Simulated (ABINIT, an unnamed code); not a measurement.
# SnAs (Fm-3m): from the cell to the phonon bands, part 3 of 4

Aim: the phonon dispersion of SnAs (Fm-3m), checked by a second program.

ABINIT 10.8.3; DFT PBE, scalar-relativistic, plane waves, PseudoDojo norm-conserving pseudopotentials.

So far. Step 4 (Self-consistent run for the response): The cell stands at -0.77 GPa: the relaxation ran with a smoothed and higher cutoff, and the difference is a stress of the finite basis. Step 5 (Linear response at Γ): The acoustic modes at Γ come out as far as 5.0 cm⁻¹ from zero, where they should vanish, a small numerical error. The relaxed cell has a = 5.812 Å (conventional setting).

The database entry behind the starting cell differs from later determinations by our own check (an axis about 0.7 % short against later determinations), so it need not match the best structure at ambient conditions.

**7. Interpolated phonon bands**

anaddb transforms the dynamical matrices to force constants and back along the path; points of the mesh come back as solved, but for the sum rule and, in polar crystals, the LO-TO term at Γ; the rest is interpolation.

anaddb.abi reads:

```
ddb_filepath "all_DDB"
output_file "anaddb.abo"
outdata_prefix "anaddb"
ifcflag 1
ngqpt 2 2 2
nqshft 1
q1shft 0.0 0.0 0.0
asr 1
chneut 0
dipdip 0
dipquad 0
quadquad 0
enunit 0
eivec 0
nph1l 62
qph1l 
    0.0 0.0 0.0 1.0
    0.05 0.0 0.05 1.0
    0.1 0.0 0.1 1.0
    0.15 0.0 0.15 1.0
    0.2 0.0 0.2 1.0
    0.25 0.0 0.25 1.0
    0.3 0.0 0.3 1.0
    0.35 0.0 0.35 1.0
    0.4 0.0 0.4 1.0
    0.45 0.0 0.45 1.0
    0.5 0.0 0.5 1.0
    0.5125 0.025 0.5125 1.0
    0.525 0.05 0.525 1.0
    0.5375 0.075 0.5375 1.0
    0.55 0.1 0.55 1.0
    0.5625 0.125 0.5625 1.0
    0.575 0.15 0.575 1.0
    0.5875 0.175 0.5875 1.0
    0.6 0.2 0.6 1.0
    0.6125 0.225 0.6125 1.0
    0.625 0.25 0.625 1.0
    0.375 0.375 0.75 1.0
    0.3375 0.3375 0.675 1.0
    0.3 0.3 0.6 1.0
    0.2625 0.2625 0.525 1.0
    0.225 0.225 0.45 1.0
    0.1875 0.1875 0.375 1.0
    0.15 0.15 0.3 1.0
    0.1125 0.1125 0.225 1.0
    0.075 0.075 0.15 1.0
    0.0375 0.0375 0.075 1.0
    0.0 0.0 0.0 1.0
    0.05 0.05 0.05 1.0
    0.1 0.1 0.1 1.0
    0.15 0.15 0.15 1.0
    0.2 0.2 0.2 1.0
    0.25 0.25 0.25 1.0
    0.3 0.3 0.3 1.0
    0.35 0.35 0.35 1.0
    0.4 0.4 0.4 1.0
    0.45 0.45 0.45 1.0
    0.5 0.5 0.5 1.0
    0.5 0.475 0.525 1.0
    0.5 0.45 0.55 1.0
    0.5 0.425 0.575 1.0
    0.5 0.4 0.6 1.0
    0.5 0.375 0.625 1.0
    0.5 0.35 0.65 1.0
    0.5 0.325 0.675 1.0
    0.5 0.3 0.7 1.0
    0.5 0.275 0.725 1.0
    0.5 0.25 0.75 1.0
    0.5 0.225 0.725 1.0
    0.5 0.2 0.7 1.0
    0.5 0.175 0.675 1.0
    0.5 0.15 0.65 1.0
    0.5 0.125 0.625 1.0
    0.5 0.1 0.6 1.0
    0.5 0.075 0.575 1.0
    0.5 0.05 0.55 1.0
    0.5 0.025 0.525 1.0
    0.5 0.0 0.5 1.0
```

mrgddb.in reads:

```
all_DDB
merged
3
dfpt_gammao_DDB
dfpt_qo_DS1_DDB
dfpt_qo_DS2_DDB
```

Launch:

```
$ mrgddb < mrgddb.in > mrgddb.log
$ OMP_NUM_THREADS=1 anaddb anaddb.abi > anaddb.log
```

anaddb.abo, the main output file:

```text
[banners, grids, parts of the stress and lines that vanish by symmetry left out]
-outvars_anaddb: echo values of input variables ----------------------

 Flags :
[...]
Phonon wavevector (reduced coordinates) :  0.00000  0.00000  0.00000
 Phonon energies in Hartree :
[...]
Phonon frequencies in cm-1    :
-  0.000000E+00  0.000000E+00  0.000000E+00  7.455808E+01  7.455808E+01
-  7.455808E+01
[...]
Phonon wavevector (reduced coordinates) :  0.05000  0.00000  0.05000
 Phonon energies in Hartree :
[...]
Phonon frequencies in cm-1    :
-  1.759976E+01  1.759976E+01  2.555159E+01  7.630972E+01  7.675402E+01
-  7.675402E+01
[...]
Phonon wavevector (reduced coordinates) :  0.10000  0.00000  0.10000
 Phonon energies in Hartree :
[...]
Phonon frequencies in cm-1    :
-  3.366273E+01  3.366273E+01  4.933270E+01  8.098326E+01  8.237265E+01
-  8.237265E+01
[...]
Phonon wavevector (reduced coordinates) :  0.15000  0.00000  0.15000
 Phonon energies in Hartree :
[...]
Phonon frequencies in cm-1    :
-  4.681973E+01  4.681973E+01  6.879216E+01  8.801471E+01  8.927309E+01
-  8.927309E+01
[...]
Phonon wavevector (reduced coordinates) :  0.20000  0.00000  0.20000
 Phonon energies in Hartree :
[...]
Phonon frequencies in cm-1    :
-  5.600862E+01  5.600862E+01  7.952367E+01  9.540865E+01  9.540865E+01
-  9.899484E+01
  Phonon wavevector (reduced coordinates) :  0.25000  0.00000  0.25000
 Phonon energies in Hartree :
[...]
Phonon frequencies in cm-1    :
-  6.058582E+01  6.058582E+01  8.193291E+01  9.948304E+01  9.948304E+01
-  1.116951E+02
  Phonon wavevector (reduced coordinates) :  0.30000  0.00000  0.30000
 Phonon energies in Hartree :
[...]
Phonon frequencies in cm-1    :
-  6.044042E+01  6.044042E+01  7.940984E+01  1.010755E+02  1.010755E+02
-  1.221546E+02
  Phonon wavevector (reduced coordinates) :  0.35000  0.00000  0.35000
 Phonon energies in Hartree :
[...]
Phonon frequencies in cm-1    :
-  5.614856E+01  5.614856E+01  7.351681E+01  1.005418E+02  1.005418E+02
-  1.295453E+02
  Phonon wavevector (reduced coordinates) :  0.40000  0.00000  0.40000
 Phonon energies in Hartree :
[...]
Phonon frequencies in cm-1    :
-  4.920592E+01  4.920592E+01  6.596985E+01  9.880971E+01  9.880971E+01
-  1.341699E+02
  Phonon wavevector (reduced coordinates) :  0.45000  0.00000  0.45000
 Phonon energies in Hartree :
[...]
Phonon frequencies in cm-1    :
-  4.234578E+01  4.234578E+01  5.934490E+01  9.707175E+01  9.707175E+01
-  1.366079E+02
  Phonon wavevector (reduced coordinates) :  0.50000  0.00000  0.50000
 Phonon energies in Hartree :
[...]
Phonon frequencies in cm-1    :
-  3.934196E+01  3.934196E+01  5.663899E+01  9.635542E+01  9.635542E+01
-  1.373563E+02
  Phonon wavevector (reduced coordinates) :  0.51250  0.02500  0.51250
 Phonon energies in Hartree :
[...]
Phonon frequencies in cm-1    :
-  3.971136E+01  4.015293E+01  5.691443E+01  9.649766E+01  9.659254E+01
-  1.373571E+02
  Phonon wavevector (reduced coordinates) :  0.52500  0.05000  0.52500
 Phonon energies in Hartree :
[...]
Phonon frequencies in cm-1    :
-  4.079043E+01  4.247514E+01  5.772530E+01  9.691898E+01  9.729356E+01
-  1.373582E+02
  Phonon wavevector (reduced coordinates) :  0.53750  0.07500  0.53750
 Phonon energies in Hartree :
[...]
Phonon frequencies in cm-1    :
-  4.249941E+01  4.603139E+01  5.902754E+01  9.760347E+01  9.842835E+01
-  1.373554E+02
[...]
Phonon wavevector (reduced coordinates) :  0.50000  0.47500  0.52500
 Phonon energies in Hartree :
[...]
Phonon frequencies in cm-1    :
-  9.740968E+01  9.757565E+01  1.199143E+02  1.199879E+02  1.311742E+02
-  1.403755E+02
  Phonon wavevector (reduced coordinates) :  0.50000  0.45000  0.55000
 Phonon energies in Hartree :
[...]
Phonon frequencies in cm-1    :
-  9.506435E+01  9.571617E+01  1.190534E+02  1.193168E+02  1.307025E+02
-  1.385545E+02
  Phonon wavevector (reduced coordinates) :  0.50000  0.42500  0.57500
 Phonon energies in Hartree :
[...]
Phonon frequencies in cm-1    :
-  9.146861E+01  9.288437E+01  1.173719E+02  1.177435E+02  1.301620E+02
-  1.360025E+02
  Phonon wavevector (reduced coordinates) :  0.50000  0.40000  0.60000
 Phonon energies in Hartree :
[...]
Phonon frequencies in cm-1    :
-  8.701714E+01  8.938322E+01  1.146946E+02  1.148070E+02  1.297083E+02
-  1.334236E+02
  Phonon wavevector (reduced coordinates) :  0.50000  0.37500  0.62500
 Phonon energies in Hartree :
[...]
Phonon frequencies in cm-1    :
-  8.220824E+01  8.553913E+01  1.098229E+02  1.115553E+02  1.293618E+02
-  1.314264E+02
  Phonon wavevector (reduced coordinates) :  0.50000  0.35000  0.65000
 Phonon energies in Hartree :
[...]
Phonon frequencies in cm-1    :
-  7.765456E+01  8.169161E+01  1.034093E+02  1.079894E+02  1.290834E+02
-  1.301228E+02
[...]
Phonon wavevector (reduced coordinates) :  0.50000  0.02500  0.52500
 Phonon energies in Hartree :
[...]
Phonon frequencies in cm-1    :
-  4.037007E+01  4.064798E+01  5.718472E+01  9.649539E+01  9.696949E+01
-  1.373568E+02
  Phonon wavevector (reduced coordinates) :  0.50000  0.00000  0.50000
 Phonon energies in Hartree :
[...]
Phonon frequencies in cm-1    :
-  3.934196E+01  3.934196E+01  5.663899E+01  9.635542E+01  9.635542E+01
-  1.373563E+02
-
```

Numbers from this step:

```yaml
lowest_frequency_on_the_path: 0 cm⁻¹
```

Anaddb. The phonon branches at the labelled points (cm⁻¹):

```csv
point,branch 1,branch 2,branch 3,branch 4,branch 5,branch 6
Γ,0,0,0,75,75,75
halfway,61,61,82,100,100,112
X,39,39,57,96,96,137
halfway,47,56,63,100,102,137
U,63,75,83,107,113,136
jump to K,63,75,83,107,113,136
halfway,76,77,102,107,110,112
Γ,0,0,0,75,75,75
halfway,72,72,95,98,98,111
L,98,98,120,120,131,141
halfway,82,86,110,112,129,131
W,73,73,80,99,128,128
halfway,57,61,67,99,109,137
X,39,39,57,96,96,137
```

The phonon branches as a text plot (rows in cm⁻¹):

```
    138 |           *******                    ******        ****
    132 |        ***       **                   *********  **
    126 |                    **               **       *****
    120 |       *          *****             ** *****       *
    115 |      *          * *****              *    **       *
    109 |               *****  **           ***       **
    103 |       **     ***      **         * *         **     *
     97 |    ***  ******   *     ***        *   ****    *********
     91 |   *                    ***      **  **    **
     85 |  **             * ****  ***    **          **  *
     79 | ** ****        * ******   **  ** * *        *** **
     73 |**      *       ***    * ** ****   *           *****
     68 |   *     **    *        *                          **
     62 |      **   *  * **               **                 **
     56 |    **  *   ****         **                          ***
     50 |  *      **   *          ***                         *
     44 |   *       * *                  **                    *
     38 |            **             *                           *
     32 |  *                             *
     26 | *                          *
     21 |                            *  *
     15 | *                             *
      9 |
      3 |*                            **
         Γ           X  U|K            Γ         L        W     X
```

All branches are real along the path.

**8. Sums over the zone**

Sums over the zone need many more wavevectors than were solved, so the interpolation is sampled on a dense mesh.

anaddb.abi reads:

```
ddb_filepath "all_DDB"
output_file "anaddb.abo"
outdata_prefix "anaddb"
ifcflag 1
ngqpt 2 2 2
nqshft 1
q1shft 0.0 0.0 0.0
asr 1
chneut 0
dipdip 0
dipquad 0
quadquad 0
prtdos 2
ng2qpt 13 13 13
dosdeltae 4.5563e-06
ntemper 11
temperinc 100.0
tempermin 0.0
```

Launch:

```
$ OMP_NUM_THREADS=1 anaddb anaddb.abi > anaddb.log
```

anaddb.abo, the main output file:

```text
-outvars_anaddb: echo values of input variables ----------------------

 Flags :
     ifcflag         1
 Miscellaneous information :
         asr         1
      chneut         0
 Interatomic Force Constants Inputs :
      dipdip         0
     dipquad         0
    quadquad         0
      ifcana         0
      ifcout         0
 Description of grid 1 :
        brav         1
       ngqpt         2         2         2
      nqshft         1
      q1shft
                     0.00000000E+00  0.00000000E+00  0.00000000E+00
 Phonon DOS information :
   dosdeltae  4.55630000E-06
    dossmear  4.55633525E-06
 Description of grid 2 (Fourier interp. or BZ sampling):
      ng2qpt        13        13        13
      ngrids         4
      q2shft         0.00000000E+00  0.00000000E+00  0.00000000E+00

================================================================================

 read the DDB information and perform some checks

  ==== Info on the Cryst% object ====
 Real(R)+Recip(G) space primitive vectors, cartesian coordinates (Bohr,Bohr^-1):
 R(1)=  0.0000000  5.4918850  5.4918850  G(1)= -0.0910434  0.0910434  0.0910434
 R(2)=  5.4918850  0.0000000  5.4918850  G(2)=  0.0910434 -0.0910434  0.0910434
 R(3)=  5.4918850  5.4918850  0.0000000  G(3)=  0.0910434  0.0910434 -0.0910434
 Unit cell volume ucvol=  3.3127929E+02 bohr^3
 Angles (23,13,12)=  6.00000000E+01  6.00000000E+01  6.00000000E+01 degrees
 Time-reversal symmetry is present
 Reduced atomic positions [iatom, xred, symbol]:
    1)    0.0000000  0.0000000  0.0000000  Sn
    2)    0.5000000  0.5000000  0.5000000  As

 DDB file with 3 blocks has been read.

================================================================================

 Calculation of the interatomic forces

       Homogeneous q point set in the B.Z.
 Grid q points  :        8
  1)   0.00000000E+00  0.00000000E+00  0.00000000E+00
  2)   5.00000000E-01  0.00000000E+00  0.00000000E+00
  3)   0.00000000E+00  5.00000000E-01  0.00000000E+00
  4)   5.00000000E-01  5.00000000E-01  0.00000000E+00
  5)   0.00000000E+00  0.00000000E+00  5.00000000E-01
  6)   5.00000000E-01  0.00000000E+00  5.00000000E-01
  7)   0.00000000E+00  5.00000000E-01  5.00000000E-01
  8)   5.00000000E-01  5.00000000E-01  5.00000000E-01

 The interatomic forces have been obtained

================================================================================

 Calculation of phonon density of states

 Average speed of sound partial sums:     0.1495077147E-02 (at units)
-                                   =           3.2708 [km/s]

 Debye frequency from partial sums:     0.8422011498E-03 (Ha)
-                                 =     0.5541417363E+01 (THz)
-Debye temperature from partial sums:     0.2659460890E+03 (K)

 Average speed of sound:     0.1849485892E-02 (at units)
-                      =           4.0461 [km/s]

 Debye frequency from DOS:     0.1041845331E-02 (Ha)
-                        =     0.6855012969E+01 (THz)
-Debye temperature from DOS:     0.3289887351E+03 (K)

-
```

This step gave:

* share of modes beyond 3i cm⁻¹ on the dense interpolated mesh: 0
* zero-point energy per atom: 18.26 meV
* heat capacity at 300 K: 24.46 J/(mol atoms K)
* vibrational entropy at 300 K: 44.73 J/(mol atoms K)

The phonon density of states has structure finer than the step of the table below, so its rows give means over 5 cm⁻¹, whole bins alone (the curve runs from -30 to 171 cm⁻¹). Peaks (cm⁻¹: height): 79.0: 0.0909, 111.0: 0.117, 126.0: 0.0812, 133.0: 0.0968.

Tetrahedra. Phonon density of states against wavenumber; means over each step:

wavenumber (cm⁻¹), phonon density of states (1/cm⁻¹/cell) and a bar:
```
        0      0.000 
        5      0.000 
       10      0.000 
       15      0.000 
       20      0.000 
       25      0.001 
       30      0.001 
       35      0.002 
       40      0.002 #
       45      0.006 ##
       50      0.011 ###
       55      0.017 #####
       60      0.030 ########
       65      0.047 #############
       70      0.066 ##################
       75      0.083 ######################
       80      0.088 ########################
       85      0.082 ######################
       90      0.061 #################
       95      0.049 #############
      100      0.077 #####################
      105      0.107 #############################
      110      0.111 ##############################
      115      0.084 #######################
      120      0.058 ################
      125      0.074 ####################
      130      0.074 ####################
      135      0.067 ##################
      140      0.003 #
      145      0.000
```

Harmonic thermodynamic functions per atom, summed over the density of states scaled to three modes an atom; melting is ignored. Thermodynamic functions:

```csv
T (K),F_vib (meV/atom),S (J/mol-atom/K),C_V (J/mol-atom/K)
0,18.26,0,0
50,17.24,6.852,13.47
100,10.37,19.15,21.06
200,-18.42,34.91,23.88
300,-60.02,44.73,24.46
400,-110.2,51.8,24.67
500,-166.9,57.32,24.77
600,-228.7,61.84,24.82
700,-294.8,65.67,24.85
800,-364.6,68.99,24.88
900,-437.7,71.92,24.89
1000,-513.6,74.54,24.9
```

At 300 K the heat capacity has reached 98 % of the Dulong-Petit value.

(Continued in part 4 of 4.)

[Host names and launcher messages were left out of these logs when they were recorded.]

[Logs are printed without paths, hosts, clocks, repeated set-up lines and the standing remarks that a program may print on its own settings, such as how far it seeks lower states.]

[Hosts, paths, dates, database ids (printed as entryN), source tags and the programs' standing remarks are cut or masked in the printed files.]
